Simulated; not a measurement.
**CaLa2S4 (I-42d): relaxation for a chemical potential**

A reference phase for chemical potentials: CaLa2S4 (I-42d).

Program: an electronic-structure code. Level of theory: plane-wave PAW DFT, PBEsol; relaxation of a reference phase for chemical potentials; PAW set soft_1. Results are calculated unless marked as measured.

### 1. The starting structure

Symmetry: I-42d, No. 122, tetragonal system. The conventional cell has a = 8.682 Å, b = 8.682 Å, c = 8.742 Å, α = 90.00°, β = 90.00°, γ = 90.00°. Nearest to Ca lie 8 S at 2.88 to 3.15 Å. La has 8 S at 2.89 to 3.17 Å nearest. S has 2 Ca at 2.88 to 3.15 Å and 4 La at 2.89 to 3.17 Å nearest. Farther neighbours and most contacts between anions are not listed.

### 2. Reference phase

Cell and atoms are relaxed together, until forces and stress fall under their thresholds.

Input file pbesol/input.yaml:

```yaml
crystal:
  lattice:
    - [-4.3410624, 4.3410624, 4.3709509]
    - [4.3410624, -4.3410624, 4.3709509]
    - [4.3410624, 4.3410624, -4.3709509]
  atoms:
    - { symbol: Ca, position: [0.0, 0.0, 0.0] }
    - { symbol: Ca, position: [0.75, 0.25, 0.5] }
    - { symbol: La, position: [0.875, 0.49433942, 0.11933942] }
    - { symbol: La, position: [0.50566058, 0.625, 0.38066058] }
    - { symbol: La, position: [0.375, 0.75566058, 0.88066058] }
    - { symbol: La, position: [0.24433942, 0.125, 0.61933942] }
    - { symbol: S, position: [0.12381556, 0.37622795, 0.89137765] }
    - { symbol: S, position: [0.12622795, 0.37381556, 0.39137765] }
    - { symbol: S, position: [0.62377205, 0.5151497, 0.74758761] }
    - { symbol: S, position: [0.98243791, 0.7348503, 0.60862235] }
    - { symbol: S, position: [0.2651497, 0.87377205, 0.24758761] }
    - { symbol: S, position: [0.62618444, 0.01756209, 0.75241239] }
    - { symbol: S, position: [0.76756209, 0.87618444, 0.25241239] }
    - { symbol: S, position: [0.4848503, 0.23243791, 0.10862235] }
basis:
  ecutwfc: 420
  xc_grid: 2
hamiltonian:
  xc: pbesol
  pseudopotentials: { kind: paw, paw: { folder: soft_1 }, xc_functional: pbe }
kpoints:
  mp_grid: { grid: [5, 5, 5] }
scf:
  occupations: { method: fermi_dirac, width: 0.01 }
  max_iter: 150
output:
  forces: true
  stress: true
relax:
  f_tol: 0.01
  max_steps: 60
  cell: {}
checkpoint:
  write: "../pbesol.run"
  compress: false
  write_wavefunctions: false
  write_every: 100000
```

Launch:

```console
$ dft run input.yaml --threads 4 --pin off --max-ram 7536MiB --backend cpu --events-out ev --progress --plain --runs-dir out
```

Numbers of over 12 decimals in the logs are rounded to 6 here.

What it wrote:

```text
[... repeated set-up lines and file paths are left out, and long positions are rounded to six places ...]
Engine: dft, aarch64-unknown-linux-gnu
Pseudopotentials: kind: paw
Pseudopotential: Ca, paw, valence charge 10, recommended cutoff 420 eV (normal), soft_1/Ca.paw
Pseudopotential: La, paw, valence charge 11, recommended cutoff 420 eV (normal), soft_1/La.paw
Pseudopotential: S, paw, valence charge 6, recommended cutoff 420 eV (normal), soft_1/S.paw
Functional definition: PBEsol
  exchange = pbesol_x
  correlation = pbesol_c
Crystal: 14 atoms, lattice volume = 329.479 Å³
Basis set: ecut = 420 eV, 6483 PW (Γ), exchange–correlation on 108×108×108 points (8 copies of the dense FFT grid, shifted against one another)
Bands: 70, of which v1, the nominal top of the filled ones, is band 56 counted from 1 (55 counted from 0)
Symmetry: 8 space group operations
Space group: I-42d (ITA 122), of the structure as read, at distance tolerance 6.9e-5 Å
k-points: 18 of 125 (time reversal used)
Non-local potential: Ca, projectors of the file, l = 0: 3, l = 1: 2, l = 2: 2
Non-local potential: La, projectors of the file, l = 0: 3, l = 1: 2, l = 2: 2, l = 3: 3
Non-local potential: S, projectors of the file, l = 0: 2, l = 1: 2, l = 2: 1
PAW form: soft (Blöchl's): semilocal exchange-correlation on the pseudo side does not see the compensation charge
PAW frozen core: Ca, regenerated for the run's functional, and the local potential with it (the file was generated under x = pbe(κ = 0.804, μ = 0.219515), c = pbe(β = 0.066725))
PAW frozen core: La, regenerated for the run's functional, and the local potential with it (the file was generated under x = pbe(κ = 0.804, μ = 0.219515), c = pbe(β = 0.066725))
PAW frozen core: S, regenerated for the run's functional, and the local potential with it (the file was generated under x = pbe(κ = 0.804, μ = 0.219515), c = pbe(β = 0.066725))
PAW one-centre angular grid: Ca, 110 points (default); XC on 64 Gauss nodes
PAW one-centre angular grid: La, 590 points (default); XC on 64 Gauss nodes
PAW one-centre angular grid: S, 110 points (default); XC on 64 Gauss nodes
Initial density: superposition of atomic densities (chi_scale 0.1, normalization cell, long waves kept (reshape's long-wave potential 0.00 eV rms))
Initial wavefunctions: pseudopotential atomic-orbital guess
Functional: x = pbesol(κ = 0.804, μ = 0.123457), c = pbesol(β = 0.046)
SCF iter   1: F=—  HF=-35344.951046 eV  |F-HF|=—  |Δ(HF+E_count)|=         —  Δρ=3.09e-2  dr2=4.90e0  ethr=3.10e-3  ⟨swp⟩=9.2  Hψ=5856  notcnv=0
preconditioner: auto → Resta (q_TF=auto, 2.279 Å⁻¹)  ε∞=5.1  [insulator: Δε(μ)=1.612 eV  Ē_g=9.426 eV  σ=0.010 eV  W_gap=1.00  n_scr=62 (ndim 8)  ℏωp=19.2 eV  f_vac=0.000  D(μ)=0.00/eV (n_scr^D=0)  ε∞_Penn≈5.1]
SCF iter   2: F=—  HF=-35343.752818 eV  |F-HF|=—  |Δ(HF+E_count)|=    1.20e0  Δρ=1.34e-2  dr2=6.29e-1  ethr=3.10e-3  ⟨swp⟩=5.7  Hψ=3698  notcnv=0  defer=158
SCF iter   3: F=—  HF=-35343.649267 eV  |F-HF|=—  |Δ(HF+E_count)|=   1.04e-1  Δρ=6.01e-3  dr2=1.23e-1  ethr=5.61e-4  ⟨swp⟩=3.3  Hψ=2473  notcnv=0  defer=163
SCF iter   4: F=—  HF=-35343.648809 eV  |F-HF|=—  |Δ(HF+E_count)|=   4.58e-4  Δρ=1.06e-3  dr2=4.71e-3  ethr=1.10e-4  ⟨swp⟩=4.7  Hψ=2382  notcnv=0  defer=163
SCF iter   5: F=—  HF=-35343.649980 eV  |F-HF|=—  |Δ(HF+E_count)|=   1.17e-3  Δρ=2.45e-4  dr2=2.53e-4  ethr=4.21e-6  ⟨swp⟩=3.2  Hψ=1806  notcnv=0  defer=163
SCF iter   6: F=—  HF=-35343.650073 eV  |F-HF|=—  |Δ(HF+E_count)|=   9.22e-5  Δρ=5.06e-5  dr2=1.08e-5  ethr=2.26e-7  ⟨swp⟩=2.0  Hψ=1904  notcnv=0  defer=163
SCF iter   7: F=—  HF=-35343.649973 eV  |F-HF|=—  |Δ(HF+E_count)|=   9.96e-5  Δρ=1.13e-5  dr2=5.17e-7  ethr=9.68e-9  ⟨swp⟩=2.1  Hψ=2133  notcnv=0  defer=163
SCF iter   8: F=-35343.649973 eV  HF=-35343.649973 eV  |F-HF|=1.02e-9  |Δ(HF+E_count)|=   1.75e-7  Δρ=2.43e-6  dr2=2.37e-8  ethr=8.93e-11  ⟨swp⟩=5.9  Hψ=4877  notcnv=0
SCF 1 converged in 8 iterations: F = -35343.649973 eV  dr2 = 2.37e-8
  greatest PAW one-centre occupation: 0.995 electrons in one spin orbital (limit 2), on the Ca atom at site 1 (counted from 0), in its partial waves of l = 0
relax step   1: F+E_penalty+E_count = -35343.64997312 eV  Δ(F+E_penalty+E_count) = +0.000e0 eV  max|allowed force component| = 5.396e-2 eV/Å  Δτ_max = 0.0000 Å  P = -3.049 GPa  Ω = 329.479 Å³  (8 SCF iters, dr2 threshold 1.00e-7 eV, accepted)
[... the SCF cycles and remarks between the steps are left out from here to the last step ...]
relax step   2: F+E_penalty+E_count = -35343.62039844 eV  Δ(F+E_penalty+E_count) = +2.957e-2 eV  max|allowed force component| = 2.839e-1 eV/Å  Δτ_max = 0.0333 Å  P = +4.193 GPa  Ω = 300.494 Å³  energy of the carried Pulay correction = +2.277e-3 eV  (6 SCF iters, dr2 threshold 1.40e-6 eV, rejected (line search))
relax step   3: F+E_penalty+E_count = -35343.80427696 eV  Δ(F+E_penalty+E_count) = -1.543e-1 eV  max|allowed force component| = 5.616e-2 eV/Å  Δτ_max = 0.0259 Å  P = -0.446 GPa  Ω = 316.471 Å³  energy of the carried Pulay correction = +9.967e-4 eV  (9 SCF iters, accepted)
relax step   4: F+E_penalty+E_count = -35343.81103508 eV  Δ(F+E_penalty+E_count) = -6.758e-3 eV  max|allowed force component| = 6.041e-2 eV/Å  Δτ_max = 0.0406 Å  P = -0.115 GPa  Ω = 313.997 Å³  energy of the carried Pulay correction = +1.191e-3 eV  (6 SCF iters, dr2 threshold 7.00e-7 eV, accepted)
relax step   5: F+E_penalty+E_count = -35343.81521013 eV  Δ(F+E_penalty+E_count) = -4.175e-3 eV  max|allowed force component| = 1.657e-3 eV/Å  Δτ_max = 0.0162 Å  P = -0.000 GPa  Ω = 313.886 Å³  energy of the carried Pulay correction = +1.200e-3 eV  (6 SCF iters, dr2 threshold 2.28e-7 eV, accepted)
Basis set: ecut = 420 eV, 6115 PW (Γ), exchange–correlation on 100×100×100 points (8 copies of the dense FFT grid, shifted against one another)
Initial wavefunctions: pseudopotential atomic-orbital guess (no wavefunctions were taken with the density)
iter 1 solved again at ethr=1.49e-6 eV; its pass at ethr=3.10e-3 eV (dr2=1.67e-3 eV) is discarded
SCF iter   1: F=—  HF=-35343.814189 eV  |F-HF|=—  |Δ(HF+E_count)|=         —  Δρ=3.01e-5  dr2=3.24e-7  ethr=1.49e-6  ⟨swp⟩=7.4  Hψ=10596  notcnv=0
eigensolver tolerance schedule: the retry pair's looser diagonalisation over-reported the residual by 5167.90 of it (diagonalisation noise at an unbounded share of the residual, at the tolerance the schedule requests for it); [...]
SCF iter   2: F=—  HF=-35343.814090 eV  |F-HF|=—  |Δ(HF+E_count)|=   9.91e-5  Δρ=1.67e-5  dr2=1.33e-7  ethr=2.89e-10  ⟨swp⟩=4.1  Hψ=3360  notcnv=0
SCF iter   3: F=—  HF=-35343.814090 eV  |F-HF|=—  |Δ(HF+E_count)|=   3.54e-7  Δρ=4.28e-6  dr2=1.11e-8  ethr=1.19e-10  ⟨swp⟩=2.0  Hψ=1836  notcnv=0
SCF iter   4: F=—  HF=-35343.814090 eV  |F-HF|=—  |Δ(HF+E_count)|=   2.70e-8  Δρ=6.75e-7  dr2=2.27e-9  ethr=9.94e-12  ⟨swp⟩=2.0  Hψ=1692  notcnv=0
SCF iter   5: F=—  HF=-35343.814090 eV  |F-HF|=—  |Δ(HF+E_count)|=  5.82e-10  Δρ=2.30e-7  dr2=2.39e-10  ethr=2.03e-12  ⟨swp⟩=2.0  Hψ=1692  notcnv=0
SCF iter   6: F=-35343.814090 eV  HF=-35343.814090 eV  |F-HF|=7.28e-12  |Δ(HF+E_count)|=  5.09e-11  Δρ=2.64e-8  dr2=1.89e-12  ethr=1.00e-12  ⟨swp⟩=5.1  Hψ=4355  notcnv=0
SCF 6 converged in 6 iterations: F = -35343.814090 eV  dr2 = 1.89e-12
relax step   6: F+E_penalty+E_count = -35343.81408990 eV  Δ(F+E_penalty+E_count) = +1.120e-3 eV  max|allowed force component| = 1.698e-3 eV/Å  Δτ_max = 0.0000 Å  P = -0.001 GPa  Ω = 313.886 Å³  stress off target by 2.34e-3 GPa  SCF on the basis re-selected at this cell (its energy is not comparable with the rows above)  (6 SCF iters)
basis re-selected at this cell: Δ(F+E_penalty+E_count) = +1.120e-3 eV, ΔP = -0.001 GPa vs the last step (what re-selecting the basis moved, of the pressure what is left beyond the Pulay correction that the steps carried, after the strain that the cell walked [...]
SCF converged after 6 iterations
Free energy (F): -35343.814090 eV
Harris-Foulkes:  -35343.814090 eV  (|F-HF|=7.28e-12)
Internal energy: -35343.814090 eV  (E = F + TS)
E sigma→0 (E₀):  -35343.814090 eV
Fermi energy:    9.895232 eV
--- Per-component energies (eV) ---
  E_band       = -288.115286
  E_kinetic    = 2106.632719
  E_local      = -3152.105676  (includes V_loc(G=0)·N_el)
  E_nonlocal   = 815.357355
  E_hartree    = 1017.256878
  E_xc         = -1535.003370
  E_vxc        = -1568.975884  (∫ρ·V_xc dr)
  E_paw        = -27743.416799  (= ΣΔE_a)
  E_vpaw       = -523.537545  (= ΣTr[D̂ρ^β])
  E_aug_tail   = -0.000012  (compensation charges beyond the density's cutoff)
  E_ewald      = -6853.944513
  E_core_change = 1.409329  (= ΣΔE_core)
  E_smearing   = -0.000000  (= −TS)
  E_closure    = 0.000000  (closes the sum)
  Σ components = -35343.814090   (vs F -35343.814090, Δ=0.00e0)
--- Forces (eV/Å), atoms counted from 1 ---
  atom   1  Ca    -0.00000000     0.00000000    -0.00000000
  atom   2  Ca    -0.00000000    -0.00000000    -0.00000000
  atom   3  La    -0.00015294     0.00000000     0.00000000
  atom   4  La    -0.00000000     0.00015294     0.00000000
  atom   5  La     0.00015294     0.00000000     0.00000000
  atom   6  La    -0.00000000    -0.00015294     0.00000000
  atom   7  S     -0.00122286    -0.00169752    -0.00090235
  atom   8  S     -0.00169752    -0.00122286    -0.00090235
  atom   9  S     -0.00169752     0.00122286     0.00090235
  atom  10  S      0.00169752     0.00122286    -0.00090235
  atom  11  S      0.00122286    -0.00169752     0.00090235
  atom  12  S     -0.00122286     0.00169752     0.00090235
  atom  13  S      0.00169752    -0.00122286     0.00090235
  atom  14  S      0.00122286     0.00169752    -0.00090235
  max |Σ_I F_I| component: 1.08e-17 eV/Å
--- Stress (GPa, compression-positive) ---
       -0.002339      -0.000000       0.000000
        0.000000      -0.002339       0.000000
        0.000000      -0.000000       0.000851
  P = ⅓ Tr σ = -0.0013 GPa (-0.013 kbar)
--- Relaxed structure (5 steps of the walk, 4 accepted, 1 SCFs on fresh bases) ---
  F+E_penalty+E_count = -35343.81408990 eV   max|allowed force component| = 1.698e-3 eV/Å   (the final SCF, on the basis selected at the relaxed cell)
  cell:  # Å, volume = 313.8865 Å³
    - [-4.273642, 4.273642, 4.296515]
    - [4.273642, -4.273642, 4.296515]
    - [4.273642, 4.273642, -4.296515]
  atoms:
    - { symbol: Ca, position: [1.1319783035796261e-19, 2.273715586256136e-19, 0] }
    - { symbol: Ca, position: [0.75, 0.250000, 0.5] }
    - { symbol: La, position: [0.875000, 0.495568, 0.120568] }
    - { symbol: La, position: [0.504432, 0.625000, 0.379432] }
    - { symbol: La, position: [0.375, 0.754432, 0.879432] }
    - { symbol: La, position: [0.245568, 0.125000, 0.620568] }
    - { symbol: S, position: [0.123106, 0.375189, 0.897182] }
    - { symbol: S, position: [0.125189, 0.373106, 0.397182] }
    - { symbol: S, position: [0.624811, 0.521994, 0.747918] }
    - { symbol: S, position: [0.975924, 0.728006, 0.602818] }
    - { symbol: S, position: [0.271994, 0.874811, 0.247918] }
    - { symbol: S, position: [0.626894, 0.024076, 0.752082] }
    - { symbol: S, position: [0.774076, 0.876894, 0.252082] }
    - { symbol: S, position: [0.478006, 0.225924, 0.102818] }
```

Wall time 65 s (4 threads of Arm Neoverse V2, shared host); peak memory 1 GiB; 4.3 min of CPU time.

Step by step:

| step | energy less that of the first step (eV) | largest force component (eV/Å) | pressure (GPa) | volume (Å³) |
| --- | --- | --- | --- | --- |
| 1 | 0.0000 | 0.0540 | -3.05 | 329.48 |
| 2 | 0.0296 | 0.2838 | 4.19 | 300.49 |
| 3 | -0.1543 | 0.0562 | -0.45 | 316.47 |
| 4 | -0.1611 | 0.0604 | -0.12 | 314.00 |
| 5 | -0.1652 | 0.0017 | 0.00 | 313.89 |
| 6* | -0.1641 | 0.0017 | 0.00 | 313.89 |

Relaxation steps marked * repeat the geometry before them on a plane-wave basis chosen anew for their cell, so energy and pressure can jump there. Relaxation step 2 was tried and not accepted.

Forces are held to the 8 operations that the run works with; a distortion that breaks them can't arise in this run.

| conventional cell, symmetrised | before | after | change |
| --- | --- | --- | --- |
| a (Å) | 8.682 | 8.547 | -1.6 % |
| b (Å) | 8.682 | 8.547 | -1.6 % |
| c (Å) | 8.742 | 8.593 | -1.7 % |
| volume (Å³/atom) | 23.53 | 22.42 | -4.7 % |

The atoms that moved most (Å, as changes of fractional coordinates times the final cell):

| atom | dx | dy | dz | length |
| --- | --- | --- | --- | --- |
| S14 | -0.023 | -0.026 | -0.032 | 0.048 |
| S7 | 0.023 | 0.026 | -0.032 | 0.048 |
| S8 | 0.026 | 0.023 | -0.032 | 0.048 |
| S9 | 0.026 | -0.023 | 0.032 | 0.048 |
| S11 | -0.023 | 0.026 | 0.032 | 0.048 |
| S10 | -0.026 | -0.023 | -0.032 | 0.048 |
| S12 | 0.023 | -0.026 | 0.032 | 0.048 |
| S13 | -0.026 | 0.023 | 0.032 | 0.048 |

Final coordinates:

```xyz
14
Lattice="-4.2736 4.2736 4.2965 4.2736 -4.2736 4.2965 4.2736 4.2736 -4.2965" Properties=species:S:1:pos:R:3 pbc="T T T"
Ca    0.0000    0.0000    0.0000
Ca    0.0000    4.2736    2.1483
La   -1.1063    2.1368    5.3706
La    2.1368    1.1063    3.2224
La    5.3799    2.1368    1.0741
La    2.1368    3.1674   -1.0741
S     4.9115    2.7569   -1.7138
S     2.7569    0.6379    0.4344
S     2.7569    3.6357    1.7138
S     1.5167    3.6357    4.7309
S     3.6357   -1.5167    3.8621
S     0.6379    5.7904   -0.4344
S     1.5167    0.6379    6.0103
S    -0.6379    1.5167    2.5827
```

This step gave:

```
energy per atom on the program's zero : -2524.5581 eV
```

The relaxation ends with a largest force component of 0.0017 eV/Å and a pressure of 0.00 GPa.

### 3. Results

| Item | Value |
| --- | --- |
| formation energy from Ca (fcc), La (dhcp) and S (Pnnm) | -2.245 eV/atom |
| volume per atom, start and end | 23.53 and 22.42 Å³ |
| cell vectors at the end, lengths | 7.415, 7.415, 7.415 Å |

The cell shrank by 4.7 % in volume. First to last step the energy falls by 0.164 eV, across changes of basis; the largest move, 0.048 Å, is that of S14 and 7 other atoms alike. The energy per atom is on the program's own zero and has a meaning only in differences between runs alike.

[Logs are printed without paths, hosts, clocks, repeated set-up lines and the standing remarks that a program may print on its own settings, such as how far it seeks lower states.]

[Elemental Th, Pa, Ac and Ra were run at their measured lattice, without relaxation.]

[Hosts, paths, dates, database ids (printed as entryN), source tags and the programs' standing remarks are cut or masked in the printed files.]
